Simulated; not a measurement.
# Charge state +1 of N_C in SiC (P6_3mc), part 2 of 2

Wanted: the geometry of N_C at charge +1 in SiC (P6_3mc), and the states that it brings. We take a cell of 108 host atoms with 1 C taken out and 1 N put in.

Plane-wave PAW DFT, r2SCAN; relaxation and single points of a defect supercell at fixed charge in a uniform background.

So far: The starting structure; Relaxation, r2SCAN.

## (3) Levels and charges at this geometry

Level of this step: plane-wave PAW DFT, r2SCAN; single point of a charged defect supercell on the structure relaxed with r2SCAN; PAW set soft_1.

The relaxed structure is kept and the sampling changed to a 2×2×2 shifted mesh. This run also reports how far each state near the gap is spread.

The sampling is now a 2×2×2 shifted mesh.

The input, qp1.point/input.yaml:

```yaml
crystal:
  checkpoint: "../qp1.relax.run"
  host: checkpoint
total_charge: 1
basis:
  ecutwfc: 500
  xc_grid: 2
hamiltonian:
  xc: r2scan
  pseudopotentials: { kind: paw, paw: { folder: soft_1 } }
kpoints:
  mp_grid: { grid: [2, 2, 2], shift: [0.5, 0.5, 0.5] }
scf:
  occupations: { method: fermi_dirac, width: 0.01 }
  max_iter: 60
output:
  forces: true
  eigenvalues: true
  charged_corrections:
    epsilon: [7.09, 7.09, 7.35]
    static_epsilon: [10.43, 10.43, 10.95]
    defect_position: [0.555556, 0.444444, 0.541528]
  eigenstates: { localisation: true }
  populations: true
  band_densities: [{ bands: [v1, v1] }, { bands: [c1, c1] }]
  write_density: true
  write_potential: true
  volumetric_format: npy
  elf: true
checkpoint:
  read: "../qp1.relax.run"
  write: "../qp1.point.run"
  compress: false
  write_wavefunctions: false
  write_every: 100000
```

Started as:

```
> dft run input.yaml --threads 4 --pin off --max-ram 15073MiB --backend cpu --events-out ev --progress --plain --runs-dir out
```

Numbers of over 12 decimals in the logs are rounded to 6 here.

The program printed:

```text
[...]
crystal.checkpoint: the structure is that of <dir>, a `relax` run, at its step 5: its result, under r2scan at a charge of 1 e; 108 atoms read, 0 with a starting moment; crystal.structure_sha256 for this input is
[...]
Crystal: 108 atoms, lattice volume = 1116.095 Å³
Basis set: ecut = 500 eV, 28399 PW (Γ), exchange–correlation on 144×144×240 points (8 copies of the dense FFT grid, shifted against one another)
Bands: 324, of which v1, the nominal top of the filled ones, is band 216 counted from 1 (215 counted from 0)
Symmetry: 1 space group operations
[...]
k-points: 4 of 8 (time reversal used)
[...]
SCF iter   7: F=-48276.944927 eV  HF=-48276.944927 eV  |F-HF|=2.76e-10  |Δ(HF+E_count)|=   1.43e-7  Δρ=7.91e-7  dr2=7.42e-9  dr2_τ=3.55e-10  ethr=2.31e-11  ⟨swp⟩=13.2  Hψ=9259  notcnv=0
SCF 1 converged in 7 iterations: F = -48276.944927 eV  dr2 = 7.42e-9
[...]
SCF converged after 7 iterations
Free energy (F): -48276.944927 eV
[...]
Internal energy: -48276.944927 eV  (E = F + TS)
E sigma→0 (E₀):  -48276.944927 eV
Fermi energy:    10.651051 eV
[...]
--- Forces (eV/Å), atoms counted from 1 ---
  atom   1  Si     0.04613949    -0.02261483     0.03080558
  atom   2  Si    -0.04015697     0.02634203     0.03361669
  [... 8 atoms left out ...]
  atom  11  C     -0.02436333     0.02476335    -0.02104567
  [... 33 atoms left out ...]
  atom  45  C     -0.04554410     0.03886219    -0.04144031
  [... 1 atom left out ...]
  atom  47  C     -0.03484101     0.02477653    -0.03096922
  [... 3 atoms left out ...]
  atom  51  Si     0.04023349    -0.02277189     0.03976796
  [... 1 atom left out ...]
  atom  53  Si     0.01897890    -0.00140829     0.01526729
  [... 3 atoms left out ...]
  atom  57  C     -0.03544662     0.02140673    -0.04382130
  [... 1 atom left out ...]
  atom  59  N     -0.00070731    -0.00474452     0.01080843
  [... 29 atoms left out ...]
  atom  89  Si     0.05017831    -0.02709955     0.02444677
  [... 3 atoms left out ...]
  atom  93  C     -0.05839441     0.02035591    -0.04245066
  [... 7 atoms left out ...]
  atom 101  Si     0.01540500    -0.00944967     0.01020013
  [... 7 atoms left out ...]
  max |Σ_I F_I| component: 6.35e-2 eV/Å
[...]
F Makov-Payne    = n/a  (the rows are of the electrons' constant alone; dft place-levels tells what screens the charge)
[...]
--- Band table (eV) ---
[...]
[... further k-points left out ...]
--- Löwdin populations: 108 sites ---
  site symbol       q [e]
     0     Si      2.9259
     1     Si      2.9271
  [... 8 atoms left out ...]
    10      C      4.9668
  [... 33 atoms left out ...]
    44      C      4.9675
  [... 1 atom left out ...]
    46      C      4.9669
  [... 3 atoms left out ...]
    50     Si      2.8822
  [... 1 atom left out ...]
    52     Si      2.8811
  [... 3 atoms left out ...]
    56      C      4.9676
  [... 1 atom left out ...]
    58      N      5.8095
  [... 29 atoms left out ...]
    88     Si      2.8813
  [... 3 atoms left out ...]
    92      C      4.9675
  [... 7 atoms left out ...]
   100     Si      2.8812
  [... 7 atoms left out ...]
  spilling = 0.010125 (of n_electrons = 432.000000)
--- Band densities, each state counted as filled ---
  window                                       electrons  max residual (eV)  cut levels
  bands: [v1, v1]                               2.000000             3.1e-9           0
  bands: [c1, c1]                               2.000000             3.2e-4           0
```

Elapsed: 4.2 min, on 4 threads of Arm Neoverse V1, shared host; peak memory 8 GiB.

Reading the cycles: dr2 is the Hartree energy of the density residual (eV), the measure of convergence; HF is the Harris–Foulkes estimate of the energy, which meets the free energy F at convergence.

Under r2SCAN at a 2×2×2 shifted mesh the largest force component on this structure is 0.07 eV/Å.

States next to the filling edge at the first k-point, on the run's own zero (eigenstates.tsv). The participation number counts the atoms that a state is spread over, of 108; bands count from 0.

| spin | band | energy (eV) | occupation | participation | largest share on | share |
| --- | --- | --- | --- | --- | --- | --- |
| both | 210 | 8.693 | 2.00 | 67.8 | C60 | 0.03 |
| both | 211 | 8.781 | 2.00 | 69.9 | C68 | 0.03 |
| both | 212 | 8.899 | 2.00 | 76.5 | C7 | 0.02 |
| both | 213 | 8.944 | 2.00 | 71.4 | C24 | 0.03 |
| both | 214 | 9.018 | 2.00 | 70.5 | C91 | 0.03 |
| both | 215 | 9.153 | 2.00 | 73.8 | C36 | 0.02 |
| both | 216 | 12.103 | 0.00 | 68.7 | Si51 | 0.04 |
| both | 217 | 12.229 | 0.00 | 85.7 | Si63 | 0.02 |
| both | 218 | 12.521 | 0.00 | 82.0 | Si16 | 0.02 |
| both | 219 | 12.563 | 0.00 | 81.6 | Si52 | 0.02 |
| both | 220 | 12.755 | 0.00 | 97.7 | Si89 | 0.02 |

Under r2SCAN at the first k-point of a 2×2×2 shifted mesh, the highest filled state is spread over 74 of 108 atoms, and the lowest empty one, 2.95 eV above it, is spread over 69 of 108 atoms.

Löwdin populations of the atoms near the centre, and their excess over far atoms of the same element, which can also hold differences between inequivalent host sites (the log counts sites from 0):

| atom | distance from the centre (Å) | electrons | excess |
| --- | --- | --- | --- |
| N59 | 0.01 | 5.810 | - |
| Si89 | 1.90 | 2.881 | -0.055 |
| Si51 | 1.91 | 2.882 | -0.054 |
| Si53 | 1.91 | 2.881 | -0.055 |
| Si101 | 1.92 | 2.881 | -0.055 |
| C45 | 3.06 | 4.968 | -0.003 |
| C57 | 3.06 | 4.968 | -0.003 |
| C47 | 3.06 | 4.967 | -0.004 |

Smooth density of the highest filled band in the ac plane at fractional y = 0.444, through the centre, with atoms of Si and C and N within 0.45 Å of it.

Values in units of 1e-2 Å⁻³, 13 rows by 16 columns, each cell a mean:
```
0.1 0.1 0.0 0.0 0.0 0.1 0.1 0.0 0.0 0.0 0.1 0.1 0.1 0.0 0.0 0.0
0.4 0.6 0.2 0.0 0.0 0.2 0.6 0.3 0.0 0.0 0.1 0.5 0.5 0.1 0.0 0.1
0.2 0.2 0.1 0.0 0.0 0.1 0.2 0.1 0.0 0.0 0.1 0.2 0.2 0.0 0.0 0.0
0.1 0.1 0.0 0.0 0.0 0.1 0.1 0.0 0.0 0.0 0.1 0.1 0.1 0.0 0.0 0.1
0.1 0.1 0.0 0.1 0.1 0.1 0.1 0.0 0.0 0.0 0.1 0.1 0.1 0.1 0.1 0.1
0.0 0.0 0.1 0.5 0.2 0.0 0.0 0.0 0.1 0.1 0.0 0.0 0.0 0.3 0.5 0.1
0.0 0.0 0.1 0.2 0.2 0.1 0.0 0.0 0.1 0.1 0.0 0.0 0.0 0.1 0.3 0.1
0.1 0.1 0.1 0.0 0.0 0.0 0.1 0.1 0.0 0.0 0.0 0.1 0.1 0.0 0.0 0.0
0.2 0.2 0.1 0.0 0.1 0.1 0.2 0.1 0.0 0.0 0.1 0.2 0.2 0.1 0.0 0.1
0.1 0.0 0.1 0.4 0.6 0.2 0.0 0.1 0.2 0.6 0.3 0.0 0.0 0.1 0.6 0.5
0.1 0.1 0.8 1.1 0.6 0.2 0.1 0.5 1.1 0.7 0.3 0.1 0.3 1.2 1.0 0.5
0.2 0.2 0.1 0.0 0.0 0.1 0.2 0.1 0.0 0.0 0.1 0.2 0.1 0.1 0.0 0.0
0.8 0.7 0.1 0.0 0.1 0.6 0.9 0.3 0.0 0.0 0.3 0.9 0.4 0.0 0.0 0.2
```
Columns run along a (9.2 Å), rows up along c (15.1 Å). Atoms in or near the plane, at fractional coordinates: Si at (0.22, 0.33), Si at (0.22, 0.67), C at (0.22, 0.21), C at (0.22, 0.54), Si at (0.56, 0.33), Si at (0.56, 0.67), C at (0.56, 0.21), N at (0.56, 0.54), Si at (0.89, 0.33), Si at (0.89, 0.67), C at (0.89, 0.21), C at (0.89, 0.54).

Smooth density of the lowest empty band in the ac plane at fractional y = 0.444, through the centre, with atoms of Si and C and N within 0.45 Å of it.

Values in units of 1e-2 Å⁻³, 13 rows by 16 columns, each cell a mean:
```
0.1 0.1 0.1 0.1 0.1 0.1 0.1 0.1 0.1 0.1 0.1 0.1 0.0 0.0 0.0 0.0
0.1 0.1 0.1 0.1 0.0 0.1 0.1 0.1 0.1 0.1 0.1 0.1 0.1 0.0 0.0 0.0
0.1 0.1 0.4 0.4 0.4 0.2 0.1 0.5 1.1 1.1 0.6 0.1 0.1 0.3 0.4 0.3
0.1 0.1 0.4 0.6 0.5 0.2 0.1 0.5 1.7 2.0 0.8 0.1 0.1 0.4 0.6 0.5
0.2 0.2 0.2 0.1 0.2 0.3 0.3 0.4 0.3 0.4 0.7 0.5 0.4 0.2 0.1 0.2
0.2 0.2 0.5 0.5 0.1 0.3 0.3 0.2 1.6 1.6 0.3 0.4 0.3 0.1 0.5 0.6
0.5 0.5 0.5 0.4 0.1 0.4 0.8 0.5 1.0 0.9 0.3 0.6 0.4 0.3 0.3 0.4
0.1 0.1 0.1 0.0 0.0 0.1 0.2 0.2 0.1 0.1 0.1 0.2 0.1 0.0 0.0 0.0
0.1 0.1 0.1 0.0 0.1 0.1 0.1 0.3 0.2 0.1 0.2 0.1 0.0 0.0 0.0 0.1
0.1 0.1 0.1 0.2 0.1 0.0 0.1 0.1 0.3 0.3 0.1 0.0 0.0 0.1 0.1 0.1
0.0 0.0 0.1 0.1 0.0 0.1 0.0 0.0 0.1 0.2 0.1 0.1 0.1 0.1 0.1 0.1
0.0 0.1 0.0 0.0 0.0 0.1 0.1 0.0 0.0 0.0 0.1 0.1 0.1 0.0 0.0 0.0
0.0 0.0 0.0 0.0 0.0 0.0 0.0 0.0 0.0 0.1 0.1 0.0 0.0 0.0 0.0 0.0
```
Columns run along a (9.2 Å), rows up along c (15.1 Å). Atoms in or near the plane, at fractional coordinates: Si at (0.22, 0.33), Si at (0.22, 0.67), C at (0.22, 0.21), C at (0.22, 0.54), Si at (0.56, 0.33), Si at (0.56, 0.67), C at (0.56, 0.21), N at (0.56, 0.54), Si at (0.89, 0.33), Si at (0.89, 0.67), C at (0.89, 0.21), C at (0.89, 0.54).

ELF in the ac plane at fractional y = 0.444, through the centre, with atoms of Si and C and N within 0.45 Å of it. It is the smooth field of the valence electrons, not physical close to the nuclei.

Values, 13 rows by 16 columns, each cell a mean:
```
0.42 0.44 0.19 0.04 0.09 0.34 0.47 0.29 0.06 0.05 0.25 0.46 0.38 0.11 0.03 0.16
0.77 0.79 0.40 0.06 0.18 0.65 0.82 0.57 0.12 0.09 0.50 0.81 0.71 0.23 0.05 0.32
0.48 0.50 0.25 0.06 0.12 0.40 0.52 0.36 0.10 0.08 0.31 0.52 0.44 0.16 0.05 0.20
0.60 0.60 0.53 0.23 0.37 0.60 0.59 0.58 0.31 0.26 0.56 0.59 0.60 0.42 0.21 0.49
0.46 0.45 0.48 0.47 0.44 0.49 0.45 0.50 0.40 0.41 0.49 0.45 0.49 0.45 0.48 0.46
0.35 0.31 0.69 0.57 0.68 0.55 0.19 0.51 0.67 0.65 0.57 0.19 0.50 0.70 0.55 0.71
0.47 0.43 0.64 0.49 0.60 0.61 0.34 0.51 0.55 0.54 0.53 0.33 0.59 0.62 0.48 0.65
0.50 0.51 0.33 0.15 0.24 0.45 0.55 0.42 0.19 0.18 0.40 0.55 0.47 0.25 0.14 0.31
0.65 0.64 0.56 0.31 0.40 0.66 0.62 0.64 0.34 0.33 0.62 0.63 0.66 0.43 0.31 0.52
0.23 0.20 0.61 0.76 0.72 0.37 0.15 0.48 0.74 0.75 0.52 0.16 0.33 0.70 0.76 0.64
0.55 0.50 0.77 0.42 0.65 0.69 0.40 0.75 0.55 0.50 0.76 0.42 0.65 0.70 0.39 0.76
0.39 0.41 0.23 0.17 0.18 0.33 0.44 0.29 0.18 0.17 0.26 0.43 0.36 0.19 0.16 0.21
0.81 0.83 0.43 0.06 0.19 0.70 0.86 0.61 0.13 0.09 0.54 0.86 0.75 0.25 0.05 0.35
```
Columns run along a (9.2 Å), rows up along c (15.1 Å). Atoms in or near the plane, at fractional coordinates: Si at (0.22, 0.33), Si at (0.22, 0.67), C at (0.22, 0.21), C at (0.22, 0.54), Si at (0.56, 0.33), Si at (0.56, 0.67), C at (0.56, 0.21), N at (0.56, 0.54), Si at (0.89, 0.33), Si at (0.89, 0.67), C at (0.89, 0.21), C at (0.89, 0.54).

From the caveats of place-levels on the r2SCAN run of this state at a 2×2×2 shifted mesh, each cut to its opening words:

- charge +1: how wide its charge is, is not read beside other atoms or cores, and a band state would take no correction

## (4) Results

```json
{
 "charge": "+1",
 "total moment": "none, the run has no spin polarisation",
 "energy gained in the first finished relaxation of this state as set up": "3.73 eV, from the randomly displaced start",
 "largest displacement from the ideal sites": "0.03 Å",
 "neighbours of N59": "Si 1.91, Si 1.91, Si 1.91, Si 1.91, C 3.06, C 3.06, C 3.06, C 3.06, C 3.06, C 3.07, C 3.07, C 3.07, C 3.07, C 3.07 Å",
 "move of N59 off its site": "0.00 Å",
 "highest filled state at the first k-point": "spread over 74 of 108 atoms",
 "lowest empty state at the first k-point": "2.95 eV above it, spread over 69 of 108 atoms"
}
```

What this shows: At charge +1 the cell relaxes by 3.73 eV from its start (a figure that depends in part on that start) in its first finished relaxation; after the last one (r2SCAN) atoms stand up to 0.03 Å from the ideal sites; at the first k-point the highest filled state is spread over 74 of 108 atoms and the lowest empty one lies 2.95 eV above it. place-levels (r2SCAN) holds charge +1 at 0 μB, and puts (+1/0) at 2.41 eV (with band filling) (no change of the lowest state) above the valence top, with a gap of 2.37 eV. The energy fell by 3.732 eV from the randomly displaced start; against the sites as typed, Si53 ends farthest off, by 0.03 Å, once the mean shift is taken out. Against a neutral run at the same places, place-levels reads the difference in charge as wide (3.00 Å where it is widest against the cell, wide from 1.39 Å); the carrier so read can be that of either run. Keep in mind: r2SCAN makes the gap too small and tends to spread out bound carriers.

[Logs are printed without paths, hosts, clocks, repeated set-up lines and the standing remarks that a program may print on its own settings, such as how far it seeks lower states.]

[Hosts, paths, dates, database ids (printed as entryN), source tags and the programs' standing remarks are cut or masked in the printed files.]

[A defect's name tells the site on which it was built; relaxed atoms can leave that site.]

[For some hosts the program warned that the k-mesh of the response run may be too coarse for force constants and the static dielectric constant; such warnings are not shown here.]
